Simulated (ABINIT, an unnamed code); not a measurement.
# BaZrO3 (Pm-3m): response to strain, field and displacements, part 3 of 4

Wanted: the second derivatives of the energy of BaZrO3 (Pm-3m) by strain, field and displacement.

ABINIT 10.8.3; DFT LDA, scalar-relativistic, plane waves, PseudoDojo norm-conserving pseudopotentials.

So far. Step 6 (Linear response at Γ): The acoustic modes at Γ come out as far as 0.5 cm⁻¹ from zero, where they should vanish, a small numerical error; the Born charges miss their sum rule by 0.0090 e, which is good. Step 7 (Zone-centre analysis): The rule moves no optical mode by more than 0.1 cm⁻¹. The relaxed cell has a = 4.150 Å (conventional setting).

## Step 8: Sum rules set otherwise (asr 0)

Without the rule the raw error of the acoustic modes shows.

The input, anaddb.abi:

```
ddb_filepath "gamma_DDB"
output_file "anaddb.abo"
outdata_prefix "anaddb"
asr 0
chneut 0
enunit 2
eivec 1
nph1l 1
qph1l 0.0 0.0 0.0 1.0
dieflag 3
nph2l 3
qph2l 
    1.0 0.0 0.0 0.0
    0.0 0.0 1.0 0.0
    1.0 1.0 1.0 0.0
elaflag 3
instrflag 1
```

The input, mrgddb.in:

```
gamma_DDB
merged
2
dfpt_gammao_DS2_DDB
gso_DDB
```

On the command line:

```
$ mrgddb < mrgddb.in > mrgddb.log
$ OMP_NUM_THREADS=1 anaddb anaddb.abi > anaddb.log
```

anaddb.abo, the main output file:

```text
[banners, grids, parts of the stress and lines that vanish by symmetry left out]
-outvars_anaddb: echo values of input variables ----------------------

 Flags :
[...]
Dielectric Tensor and Effective Charges
[...]
Effective charge tensors after
[...]
Phonon wavevector (reduced coordinates) :  0.00000  0.00000  0.00000
 Phonon energies in Hartree :
[...]
Phonon energies in meV     :
-  6.090848E-02  6.090851E-02  6.090859E-02  1.215192E+01  1.215192E+01
-  1.215192E+01  2.157463E+01  2.157463E+01  2.157463E+01  2.425495E+01
-  2.425495E+01  2.425495E+01  6.503512E+01  6.503512E+01  6.503512E+01
 Phonon frequencies in cm-1    :
-  4.912600E-01  4.912602E-01  4.912609E-01  9.801186E+01  9.801186E+01
-  9.801186E+01  1.740111E+02  1.740111E+02  1.740111E+02  1.956294E+02
-  1.956294E+02  1.956294E+02  5.245436E+02  5.245436E+02  5.245436E+02
 Phonon frequencies in Thz     :
-  1.472760E-02  1.472761E-02  1.472763E-02  2.938322E+00  2.938322E+00
-  2.938322E+00  5.216721E+00  5.216721E+00  5.216721E+00  5.864822E+00
-  5.864822E+00  5.864822E+00  1.572542E+01  1.572542E+01  1.572542E+01
 Phonon energies in Kelvin  :
-  7.068136E-01  7.068139E-01  7.068148E-01  1.410172E+02  1.410172E+02
-  1.410172E+02  2.503631E+02  2.503631E+02  2.503631E+02  2.814670E+02
-  2.814670E+02  2.814670E+02  7.547012E+02  7.547012E+02  7.547012E+02
[...]
-  1  0.00000000E+00  0.00000000E+00  1.40846997E-03
-     0.00000000E+00  0.00000000E+00  0.00000000E+00
-  2  0.00000000E+00  0.00000000E+00  1.40840934E-03
-     0.00000000E+00  0.00000000E+00  0.00000000E+00
-  3  0.00000000E+00  0.00000000E+00  1.40831199E-03
-     0.00000000E+00  0.00000000E+00  0.00000000E+00
-  4  0.00000000E+00  0.00000000E+00  1.40831199E-03
-     0.00000000E+00  0.00000000E+00  0.00000000E+00
-  5  0.00000000E+00  0.00000000E+00  1.40835542E-03
-     0.00000000E+00  0.00000000E+00  0.00000000E+00
[...]
-  1  0.00000000E+00 -1.40846997E-03  0.00000000E+00
-     0.00000000E+00  0.00000000E+00  0.00000000E+00
-  2  0.00000000E+00 -1.40840934E-03  0.00000000E+00
-     0.00000000E+00  0.00000000E+00  0.00000000E+00
-  3  0.00000000E+00 -1.40831199E-03  0.00000000E+00
-     0.00000000E+00  0.00000000E+00  0.00000000E+00
-  4  0.00000000E+00 -1.40835542E-03  0.00000000E+00
-     0.00000000E+00  0.00000000E+00  0.00000000E+00
-  5  0.00000000E+00 -1.40831199E-03  0.00000000E+00
-     0.00000000E+00  0.00000000E+00  0.00000000E+00
[...]
-  1  1.40846997E-03  0.00000000E+00  0.00000000E+00
-     0.00000000E+00  0.00000000E+00  0.00000000E+00
-  2  1.40840934E-03  0.00000000E+00  0.00000000E+00
-     0.00000000E+00  0.00000000E+00  0.00000000E+00
-  3  1.40835542E-03  0.00000000E+00  0.00000000E+00
-     0.00000000E+00  0.00000000E+00  0.00000000E+00
-  4  1.40831199E-03  0.00000000E+00  0.00000000E+00
-     0.00000000E+00  0.00000000E+00  0.00000000E+00
[...]
-  5  1.39250768E-03  0.00000000E+00  0.00000000E+00
-     0.00000000E+00  0.00000000E+00  0.00000000E+00
[...]
-     1          0.000000     0.000000     0.004268     0.004268
-     2          0.000000    -0.004268     0.000000     0.004268
[...]
-   1     Real    0.0000E+00  0.0000E+00  1.8066E-10  0.0000E+00  0.0000E+00  0.0000E+00  1.8066E-10
[...]
-   2     Real    0.0000E+00  1.8066E-10  0.0000E+00  0.0000E+00  0.0000E+00  0.0000E+00  1.8066E-10
[...]
-   3     Real    1.8066E-10  0.0000E+00  0.0000E+00  0.0000E+00  0.0000E+00  0.0000E+00  1.8066E-10
[...]
-   4     Real    0.0000E+00  3.2502E-13  2.9828E-04 -1.5399E-14 -4.6650E-10  9.8461E-09  2.9828E-04
[...]
-   5     Real    9.9988E-14  2.9828E-04  3.2502E-13  5.4612E-09 -1.8027E-13 -9.8461E-09  2.9828E-04
[...]
-   6     Real    2.9828E-04  9.9987E-14  0.0000E+00 -5.4611E-09  4.6668E-10  0.0000E+00  2.9828E-04
[...]
-   7     Real    0.0000E+00  0.0000E+00  0.0000E+00  0.0000E+00  0.0000E+00  0.0000E+00  0.0000E+00
[...]
-   8     Real    0.0000E+00  0.0000E+00  0.0000E+00  0.0000E+00  0.0000E+00  0.0000E+00  0.0000E+00
[...]
-   9     Real    0.0000E+00  0.0000E+00  0.0000E+00  0.0000E+00  0.0000E+00  0.0000E+00  0.0000E+00
[...]
-  10     Real    0.0000E+00  3.8937E-14  4.9863E-04  0.0000E+00 -5.9473E-10  4.4063E-09  4.9863E-04
[...]
-  11     Real    2.0087E-13  4.9863E-04  3.8937E-14 -1.0008E-08  8.8438E-14 -4.4063E-09  4.9863E-04
[...]
-  12     Real    4.9863E-04  2.0087E-13  0.0000E+00  1.0008E-08  5.9464E-10  1.1935E-14  4.9863E-04
[...]
-  13     Real    0.0000E+00  0.0000E+00  5.2344E-04  0.0000E+00  0.0000E+00  0.0000E+00  5.2344E-04
[...]
-  14     Real    0.0000E+00  5.2344E-04  0.0000E+00  8.6170E-10  0.0000E+00  0.0000E+00  5.2344E-04
[...]
-  15     Real    5.2344E-04  0.0000E+00  0.0000E+00 -8.6170E-10  0.0000E+00  0.0000E+00  5.2344E-04
[...]
Phonon at Gamma, with non-analyticity in the
[...]
Phonon energies in Hartree :
[...]
Phonon energies in meV     :
[...]
Phonon frequencies in cm-1    :
[...]
Phonon frequencies in Thz     :
[...]
Phonon energies in Kelvin  :
[...]
-  1.982579E+02  2.503631E+02  2.503631E+02  2.503631E+02  2.814670E+02
-  2.814670E+02  5.267872E+02  7.547012E+02  7.547012E+02  1.026661E+03
[...]
-  1  0.00000000E+00  0.00000000E+00  1.40846997E-03
-     0.00000000E+00  0.00000000E+00  0.00000000E+00
-  2  0.00000000E+00  0.00000000E+00  1.40840934E-03
-     0.00000000E+00  0.00000000E+00  0.00000000E+00
-  3  0.00000000E+00  0.00000000E+00  1.40831199E-03
-     0.00000000E+00  0.00000000E+00  0.00000000E+00
-  4  0.00000000E+00  0.00000000E+00  1.40831199E-03
-     0.00000000E+00  0.00000000E+00  0.00000000E+00
-  5  0.00000000E+00  0.00000000E+00  1.40835542E-03
-     0.00000000E+00  0.00000000E+00  0.00000000E+00
[...]
Phonon at Gamma, with non-analyticity in the
[...]
Phonon energies in Hartree :
[...]
Phonon energies in meV     :
-  6.090851E-02  6.090859E-02  6.136387E-02  1.215192E+01  1.215192E+01
-  1.708454E+01  2.157463E+01  2.157463E+01  2.157463E+01  2.425495E+01
-  2.425495E+01  4.539501E+01  6.503512E+01  6.503512E+01  8.847076E+01
 Phonon frequencies in cm-1    :
-  4.912602E-01  4.912609E-01  4.949330E-01  9.801186E+01  9.801186E+01
[...]
Phonon frequencies in Thz     :
[...]
Phonon energies in Kelvin  :
[...]
Phonon at Gamma, with non-analyticity in the
[...]
Phonon energies in Hartree :
[...]
Phonon energies in meV     :
[...]
Phonon frequencies in cm-1    :
[...]
Phonon frequencies in Thz     :
[...]
Phonon energies in Kelvin  :
[...]
-  1.982579E+02  2.503631E+02  2.503631E+02  2.503631E+02  2.814670E+02
-  2.814670E+02  5.267872E+02  7.547012E+02  7.547012E+02  1.026661E+03
[...]
-  4  1.11883335E-03  2.86685693E-03 -3.84208884E-04
-     0.00000000E+00  0.00000000E+00  0.00000000E+00
-  5  1.11883335E-03 -7.34624467E-04  1.49936729E-03
-     0.00000000E+00  0.00000000E+00  0.00000000E+00
[...]
Direction                     Dielectric constant
[...]
Elastic Tensor (clamped ion) (unit:10^2GP):
[...]
Elastic Tensor (relaxed ion) (unit:10^2GP):
[...]
0.0000000  -0.0000000   0.0000000  -0.0000000   1.1193573   0.0000000
   0.0000000   0.0000000  -0.0000000  -0.0000000   0.0000000   1.1193574
-
```

Numbers from this step:

```yaml
mean_static_dielectric_constant: 62.60
```

Zone-centre frequencies as printed; negative means imaginary. Modes:

```csv
mode,frequency (cm⁻¹)
1,0.49
2,0.49
3,0.49
4,98.01
5,98.01
6,98.01
7,174
8,174
9,174
10,195.6
11,195.6
12,195.6
13,524.5
14,524.5
15,524.5
```

(Part 3 of 4 ends here.)

[Host names and launcher messages were left out of these logs when they were recorded.]

[Logs are printed without paths, hosts, clocks, repeated set-up lines and the standing remarks that a program may print on its own settings, such as how far it seeks lower states.]

[Hosts, paths, dates, database ids (printed as entryN), source tags and the programs' standing remarks are cut or masked in the printed files.]
